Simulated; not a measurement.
## Mg (Im-3m, 1 atom in the cell): phonon inputs changed

Aim: a phonon run on Mg (Im-3m, 1 atom in the cell) at the usual settings, then tests of other inputs against it.

Main program and level: unnamed code; DFT PBEsol, scalar-relativistic, plane waves, PseudoDojo norm-conserving pseudopotentials.

This is not the structure that Mg takes at ambient pressure and room temperature (hexagonal, No. 194); it is a model or a phase of other conditions.

### 1. Starting point

Symmetry: Im-3m, No. 229, cubic system. The conventional cell has a = 3.557 Å, b = 3.557 Å, c = 3.557 Å, α = 90.00°, β = 90.00°, γ = 90.00°. Nearest to Mg lie 8 Mg at 3.08 Å.

### 2. Response at finite wavevector

The cell comes from relaxations at this level that are not shown. Stability and thermal properties need the whole zone. Linear response on a 4×4×4 q mesh gives force constants as far as a supercell of that size would.

Input file input.yaml:

```yaml
crystal:
  lattice:
    - [-1.7787033697, 1.7787033697, 1.7787033697]
    - [1.7787033697, -1.7787033697, 1.7787033697]
    - [1.7787033697, 1.7787033697, -1.7787033697]
  atoms:
    - { symbol: Mg, position: [0.0, 0.0, 0.0] }
kpoints:
  mp_grid: { grid: [16, 16, 16] }
hamiltonian:
  xc: pbesol
  pseudopotentials: { kind: nc, accuracy: standard }
scf:
  occupations: { method: methfessel_paxton, width: 0.15 }
output:
  eigenvalues: true
phonons:
  method: dfpt
  qmesh: [4, 4, 4]
  temperatures: { t_max: 1000, t_step: 50 }
  qpath:
    path:
      - [[0.0, 0.0, 0.0], [0.5, -0.5, 0.5], [0.0, 0.0, 0.5], [0.0, 0.0, 0.0], [0.25, 0.25, 0.25], [0.5, -0.5, 0.5]]
      - [[0.25, 0.25, 0.25], [0.0, 0.0, 0.5]]
    npoints: 10
```

On the command line:

```console
> dft run input.yaml --threads 4 --pin off --max-ram 7168MiB --backend cpu --events-out ev --progress --plain --runs-dir out
```

Numbers of over 12 decimals in the logs are rounded to 6 here.

What it wrote:

```text
Engine: dft, aarch64-unknown-linux-gnu
Pseudopotentials: kind: nc
Pseudopotential: Mg, nc, valence charge 10, recommended cutoff 1142.878222 eV (normal), Mg.nc.paw (PseudoDojo's, or run here from an input of PseudoDojo's; its table is named by hamiltonian.pseudopotentials.accuracy)
Functional definition: PBEsol
  exchange = pbesol_x
  correlation = pbesol_c
Crystal: 1 atoms, lattice volume = 22.510 Å³
Basis set: ecut = 1142.878222 eV, 1985 PW (Γ), exchange–correlation on 72×72×72 points (8 copies of the dense FFT grid, shifted against one another)
Bands: 9, of which v1, the nominal top of the filled ones, is band 5 counted from 1 (4 counted from 0)
Symmetry: 48 space group operations
k-points: 145 of 4096
Non-local potential: Mg, projectors of the file, l = 0: 2, l = 1: 2
Initial density: superposition of atomic densities (chi_scale 0.1, normalization cell)
Initial wavefunctions: pseudopotential atomic-orbital guess
Functional: x = pbesol(κ = 0.804, μ = 0.123457), c = pbesol(β = 0.046)
SCF iter   1: F=—  HF=-1613.770150 eV  |F-HF|=—  |Δ(HF+E_count)|=         —  Δρ=1.43e-2  dr2=5.09e-2  ethr=3.10e-3  ⟨swp⟩=5.4  Hψ=10052  notcnv=0
preconditioner: auto → none  [metal: Δε(μ)=0.059 eV  Ē_g=10.169 eV  σ=0.150 eV  W_gap=0.32  n_scr=0 (ndim 8)  ℏωp=11.1 eV  f_vac=0.000  D(μ)=0.47/eV (n_scr^D=0)]
SCF iter   2: F=—  HF=-1613.761019 eV  |F-HF|=—  |Δ(HF+E_count)|=   9.13e-3  S|Δr|=    0.00e0  Δρ=7.13e-3  dr2=1.10e-2  ethr=5.09e-4  ⟨swp⟩=1.0  Hψ=2474  notcnv=0
SCF iter   3: F=—  HF=-1613.759289 eV  |F-HF|=—  |Δ(HF+E_count)|=   1.73e-3  S|Δr|=    0.00e0  Δρ=5.20e-4  dr2=2.26e-5  ethr=1.10e-4  ⟨swp⟩=1.0  Hψ=1299  notcnv=0  defer=1
SCF iter   4: F=—  HF=-1613.759341 eV  |F-HF|=—  |Δ(HF+E_count)|=   5.26e-5  S|Δr|=    0.00e0  Δρ=1.08e-4  dr2=1.11e-6  ethr=2.26e-7  ⟨swp⟩=2.1  Hψ=1910  notcnv=0  defer=1
SCF iter   5: F=—  HF=-1613.759342 eV  |F-HF|=—  |Δ(HF+E_count)|=   4.87e-7  S|Δr|=    0.00e0  Δρ=3.95e-5  dr2=1.10e-7  ethr=1.11e-8  ⟨swp⟩=2.0  Hψ=2023  notcnv=0  defer=1
SCF iter   6: F=—  HF=-1613.759342 eV  |F-HF|=—  |Δ(HF+E_count)|=   5.08e-8  S|Δr|=    0.00e0  Δρ=1.41e-5  dr2=1.48e-8  ethr=1.10e-9  ⟨swp⟩=2.0  Hψ=1963  notcnv=0  defer=1
SCF iter   7: F=—  HF=-1613.759342 eV  |F-HF|=—  |Δ(HF+E_count)|=   7.95e-9  S|Δr|=    0.00e0  Δρ=2.32e-6  dr2=4.32e-10  ethr=1.48e-10  ⟨swp⟩=2.3  Hψ=1951  notcnv=0  defer=1
SCF iter   8: F=-1613.759342 eV  HF=-1613.759342 eV  |F-HF|=2.50e-12  |Δ(HF+E_count)|=  2.29e-10  S|Δr|=    0.00e0  Δρ=1.91e-7  dr2=3.10e-12  ethr=1.00e-12  ⟨swp⟩=5.0  Hψ=6063  notcnv=0
SCF 1 converged in 8 iterations: F = -1613.759342 eV  dr2 = 3.10e-12
NSCF: frozen V_eff on 145 k-points
WARN: eigensolver did not converge in 37 slots of this pass, the one above among them; of largest residual over every band (k=103): 1 band(s) unlocked (lowest unlocked band 8, counted from 0; max residual 5.92e-2 eV among the unlocked bands, 5.92e-2 eV over every band); of lowest unlocked band (k=0): band 8
NSCF: frozen V_eff on 349 k-points
DFPT response loops at q = (0, 0, 0) (fractional): preconditioner auto → Kerker (q_TF=auto, 2.383 Å⁻¹) (partly filled bands, converged f_vac=0.000); β = 1.00, the filter's whole step (`scf.mixing.beta` (0.50) is not read by the response loops under this deck's `scf.mixing.preconditioner`; to damp them name `kerker` or `kerker_dos`, under which they read `scf.mixing.beta`, and type it under 1.00, their step now; both keys bind the ground state too); Broyden in place of MSR1
NSCF: frozen V_eff on 4352 k-points
DFPT response loops at q = (0, 0, 0.25) (fractional): mixed as the last ones told, above
NSCF: frozen V_eff on 2196 k-points
DFPT response loops at q = (0, 0, -0.5) (fractional): mixed as the last ones told, above
NSCF: frozen V_eff on 8192 k-points
DFPT response loops at q = (0, 0.25, 0.25) (fractional): mixed as the last ones told, above
phonons.qmesh, q = [0.0000, 0.2500, 0.2500]: its response loops start from zero, take more passes and end by a threshold: the memory limit or budget leaves too little room for the subspace of the ground state's own states beside the solves, or none could be made (phonons.method)
NSCF: frozen V_eff on 1178 k-points
DFPT response loops at q = (0.25, 0.25, 0.25) (fractional): mixed as the last ones told, above
NSCF: frozen V_eff on 2320 k-points
DFPT response loops at q = (0.25, 0.25, -0.25) (fractional): mixed as the last ones told, above
NSCF: frozen V_eff on 4352 k-points
DFPT response loops at q = (0.25, -0.5, -0.5) (fractional): mixed as the last ones told, above
NSCF: frozen V_eff on 698 k-points
DFPT response loops at q = (-0.5, -0.5, -0.5) (fractional): mixed as the last ones told, above
SCF converged after 8 iterations
Stability not checked: this state was not tested for a lower state beside it, because cold or Methfessel-Paxton smearing, or corrected tetrahedra, fill the levels in a way that the test cannot read (fill_not_monotonic; see scf.lower_state_search)
Free energy (F): -1613.759342 eV
Harris-Foulkes:  -1613.759342 eV  (|F-HF|=2.50e-12)
Internal energy: -1613.759361 eV  (E = F + TS)
E sigma→0 (E₀):  -1613.759347 eV
Entropy (-TS):   0.000020 eV (0.020 meV/atom)
Fermi energy:    5.756622 eV
--- Per-component energies (eV) ---
  E_band       = -355.848689
  E_kinetic    = 921.726337
  E_local      = -1680.384839  (includes V_loc(G=0)·N_el)
  E_nonlocal   = -492.955813
  E_hartree    = 586.186134
  E_xc         = -211.788027
  E_vxc        = -276.606718  (∫ρ·V_xc dr)
  E_ewald      = -736.543152
  E_smearing   = 0.000020  (= −TS)
  E_closure    = 0.000000  (closes the sum)
  Σ components = -1613.759342   (vs F -1613.759342, Δ=0.00e0)
--- Band table (eV; the first three rows and the last of 145) ---
  k-point 0: bands = ["-70.0007", "-36.9461", "-36.9461", "-36.9461", "-1.2950", "18.9817", "18.9817", "18.9817", "20.9972"]
  k-point 1: bands = ["-70.0005", "-36.9475", "-36.9466", "-36.9461", "-1.2016", "17.8395", "18.4894", "18.5081", "20.0073"]
  k-point 2: bands = ["-70.0001", "-36.9513", "-36.9480", "-36.9461", "-0.9219", "15.7017", "17.5745", "17.7069", "18.9758"]
  k-point 144: bands = ["-69.9942", "-36.9729", "-36.9729", "-36.9729", "9.6328", "9.6328", "9.6328", "9.7790", "9.7790"]
--- Phonons (Γ-DFPT): 1 representative perturbation + reference (Σ response iterations 3) ---
  ASR residual: 2.210e-3 → 0.000e0 eV/Å²; symmetrization residual: 1.301e-18 eV/Å²
  ASR residual per site (eV/Å²): 2.21e-3
  Γ frequencies (cm⁻¹): 0.00 0.00 0.00
--- Phonons (arbitrary-q DFPT): 8 irreducible q on the 4×4×4 mesh ---
  q = [0.0000, 0.0000, 0.0000] (star 1, of the zone-centre solve; hermiticity 2.74e-25, symmetrization 9.81e-16): -0.00 -0.00 -0.00
  q = [0.0000, 0.0000, 0.2500] (star 12, 2 solved perturbations in 3336 linear systems a pass and spin channel, the states on 2176 of 4096 k-point pairs; hermiticity 5.60e-13, symmetrization 2.42e-12, the responses' own estimated error 6.2e-5 eV/Å²): -15.37 131.61 181.97
  q = [0.0000, 0.0000, -0.5000] (star 6, 2 solved perturbations in 1719 linear systems a pass and spin channel, the states on 1098 of 4096 k-point pairs; hermiticity 1.41e-12, symmetrization 9.19e-13, the responses' own estimated error 5.9e-5 eV/Å²): -32.45 185.03 255.70
  q = [0.0000, 0.2500, 0.2500] (star 24, 2 solved perturbations in 6272 linear systems a pass and spin channel, the states on 4096 of 4096 k-point pairs; hermiticity 2.00e-5, symmetrization 1.29e-12): 96.43 173.59 232.41
  q = [0.2500, 0.2500, 0.2500] (star 2, 1 solved perturbation on 589 of 4096 k-point pairs; hermiticity 1.84e-12, symmetrization 4.37e-12, the responses' own estimated error 6.3e-5 eV/Å²): 176.18 176.18 176.18
  q = [0.2500, 0.2500, -0.2500] (star 6, 2 solved perturbations in 1808 linear systems a pass and spin channel, the states on 1160 of 4096 k-point pairs; hermiticity 1.60e-12, symmetrization 6.87e-13, the responses' own estimated error 6.1e-5 eV/Å²): 171.92 171.92 174.27
  q = [0.2500, -0.5000, -0.5000] (star 12, 2 solved perturbations in 3336 linear systems a pass and spin channel, the states on 2176 of 4096 k-point pairs; hermiticity 6.58e-13, symmetrization 9.55e-13, the responses' own estimated error 6.0e-5 eV/Å²): 171.11 211.21 246.69
  q = [-0.5000, -0.5000, -0.5000] (star 1, 1 solved perturbation on 349 of 4096 k-point pairs; hermiticity 5.08e-13, symmetrization 4.31e-12, the responses' own estimated error 6.2e-5 eV/Å²): 237.82 237.82 237.82
  sum rule: each row above includes the acoustic sum rule's correction from the zone centre's row sums; it moved no ω² by more than (4.97 cm⁻¹)²
  mesh force constants: q→R imaginary residual 0.00e0; ASR residual 2.210e-3 → 0.000e0 eV/Å²; symmetrization residual 8.882e-16 eV/Å²
  interpolated dispersion: 62 rows × 3 modes
  density of states and harmonic sums: on the 24×24×24 q-mesh, interpolated from the force constants of a 4×4×4 supercell (no non-analytic term)
  largest difference from the sums on the solved wave vectors: F 7.44e-2 eV, S 9.99e-5 and C_V 2.57e-5 eV/K
  zero-point energy: 0.030500 eV/cell   skipped modes (ω ≤ 0): 21, of them read as no rigid motion or as one in doubt: 18 (3.168e-2 modes/cell left out, lowest -32.50 cm⁻¹)   left out of the sums: 1.06e-2 of the cell's modes: C_V's classical limit lies that fraction below 3 k_B per atom; for a crystal, a wire or a layer, F and S can be off by more, and a phonons.interpolated_qmesh denser along its periods is the remedy for the sampling
```

Wall time 3.3 min (4 threads of Arm Neoverse V2, shared host); peak memory 4.8 GiB; 13 min of CPU time.

Numbers from this step:

```
volume per atom                                         : 22.51 Å³
gap on the k-mesh                                       : 0 eV
sum-rule residual before enforcement                    : 0.002210 eV/Å²
lowest frequency on the path                            : -32.50 cm⁻¹
highest frequency on the path or at a solved wavevector : 255.7 cm⁻¹
lowest mode on the q mesh (acoustic modes at Γ apart)   : -32.45 cm⁻¹
```

Frequencies (cm⁻¹) solved at each irreducible wavevector; negative means imaginary. Frequencies by wavevector, by row:

| q in reciprocal lattice units | star | mode 1 | mode 2 | mode 3 |
| --- | --- | --- | --- | --- |
| 0 0 0 | 1 | 0 | 0 | 0 |
| 0 0 0.25 | 12 | -15.4 | 131.6 | 182 |
| 0 0 -0.5 | 6 | -32.5 | 185 | 255.7 |
| 0 0.25 0.25 | 24 | 96.4 | 173.6 | 232.4 |
| 0.25 0.25 0.25 | 2 | 176.2 | 176.2 | 176.2 |
| 0.25 0.25 -0.25 | 6 | 171.9 | 171.9 | 174.3 |
| 0.25 -0.5 -0.5 | 12 | 171.1 | 211.2 | 246.7 |
| -0.5 -0.5 -0.5 | 1 | 237.8 | 237.8 | 237.8 |

Symmetry leaves 8 wavevectors to solve. The lowest mode among them, the acoustic zeros apart, lies at q = (0, 0, -0.5) and is imaginary, 32.5i cm⁻¹, so the energy falls along it.

### 3. Test: Anderson mixing at beta 1.5

The change under test: Anderson mixing at beta 1.5. Strong mixing can keep the SCF from settling. Against the base run the input also has no q mesh and a cap on SCF iterations.

input.yaml, the sections that differ from step 2:

```yaml
scf:
  occupations: { method: methfessel_paxton, width: 0.15 }
  max_iter: 50
  mixing: { algorithm: anderson, beta: 1.5, ndim: 1, preconditioner: none }
phonons:
  method: dfpt
# crystal, kpoints, hamiltonian, output: as in step 2
```

What it wrote:

```text
Error: invalid value for `scf.mixing.beta`: must be finite and in (0, 1]; got 1.5
```

It took 0.01 s on 4 threads; peak memory 0.14 GiB.

The input was rejected at the start.

The program's message: “Error: invalid value for `scf.mixing.beta`: must be finite and in (0, 1]; got 1.5”

The fault put into the input: mixing far too strong.

### 4. Test: shifted k mesh

The change under test: shifted k mesh. A shifted mesh samples other points and can lower the symmetry. Against the base run the input also has a 2×2×2 q mesh.

input.yaml, the sections that differ from step 3:

```yaml
kpoints:
  mp_grid: { grid: [16, 16, 16], shift: [0.5, 0.5, 0.5] }
scf:
  occupations: { method: methfessel_paxton, width: 0.15 }
phonons:
  method: dfpt
  qmesh: [2, 2, 2]
  temperatures: { t_max: 1000, t_step: 50 }
  qpath:
    path:
      - [[0.0, 0.0, 0.0], [0.5, -0.5, 0.5], [0.0, 0.0, 0.5], [0.0, 0.0, 0.0], [0.25, 0.25, 0.25], [0.5, -0.5, 0.5]]
      - [[0.25, 0.25, 0.25], [0.0, 0.0, 0.5]]
    npoints: 10
# crystal, hamiltonian, output: as in step 3
```

What it wrote:

```text
[...]
Crystal: 1 atoms, lattice volume = 22.510 Å³
Basis set: ecut = 1142.878222 eV, 1985 PW (Γ), exchange–correlation on 72×72×72 points (8 copies of the dense FFT grid, shifted against one another)
Bands: 9, of which v1, the nominal top of the filled ones, is band 5 counted from 1 (4 counted from 0)
Symmetry: 48 space group operations
k-points: 140 of 4096
[...]
SCF iter   1: F=—  HF=-1613.771967 eV  |F-HF|=—  |Δ(HF+E_count)|=         —  Δρ=1.44e-2  dr2=5.15e-2  ethr=3.10e-3  ⟨swp⟩=5.4  Hψ=9715  notcnv=0
[...]
SCF iter   8: F=-1613.761091 eV  HF=-1613.761091 eV  |F-HF|=2.50e-12  |Δ(HF+E_count)|=  2.51e-10  S|Δr|=    0.00e0  Δρ=1.97e-7  dr2=3.28e-12  ethr=1.00e-12  ⟨swp⟩=5.1  Hψ=5857  notcnv=0
SCF 1 converged in 8 iterations: F = -1613.761091 eV  dr2 = 3.28e-12
NSCF: frozen V_eff on 140 k-points
[...]
SCF converged after 8 iterations
[...]
Free energy (F): -1613.761091 eV
[...]
Internal energy: -1613.760770 eV  (E = F + TS)
E sigma→0 (E₀):  -1613.761011 eV
Entropy (-TS):   -0.000321 eV (-0.321 meV/atom)
Fermi energy:    5.689825 eV
[...]
--- Band table (eV; the first three rows and the last of 140) ---
[...]
ASR residual: 2.226e-3 → 0.000e0 eV/Å²; symmetrization residual: 1.301e-18 eV/Å²
  ASR residual per site (eV/Å²): 2.23e-3
  Γ frequencies (cm⁻¹): 0.00 0.00 0.00
--- Phonons (arbitrary-q DFPT): 3 irreducible q on the 2×2×2 mesh ---
[...]
interpolated dispersion: 62 rows × 3 modes
[...]
```

The job ended after 21 s (4 threads; peak memory 1.8 GiB).

Numbers from this step:

| Property | Result |
| --- | --- |
| sum-rule residual before enforcement | 0.002226 eV/Å² |
| lowest frequency on the path | -29.26 cm⁻¹ |
| highest frequency on the path or at a solved wavevector | 247.7 cm⁻¹ |
| lowest mode on the q mesh (acoustic modes at Γ apart) | -29.26 cm⁻¹ |

Frequencies (cm⁻¹) solved at each irreducible wavevector; negative means imaginary. Frequencies by wavevector, by row:

| q in reciprocal lattice units | star | mode 1 | mode 2 | mode 3 |
| --- | --- | --- | --- | --- |
| 0 0 0 | 1 | 0 | 0 | 0 |
| 0 0 -0.5 | 6 | -29.3 | 185.2 | 247.7 |
| -0.5 -0.5 -0.5 | 1 | 239.8 | 239.8 | 239.8 |

With shifted k mesh the modes at the wavevectors that both meshes hold move by up to 8.0 cm⁻¹.

(Continued in part 2 of 2.)

[Logs are printed without paths, hosts, clocks, repeated set-up lines and the standing remarks that a program may print on its own settings, such as how far it seeks lower states.]

[Hosts, paths, dates, database ids (printed as entryN), source tags and the programs' standing remarks are cut or masked in the printed files.]
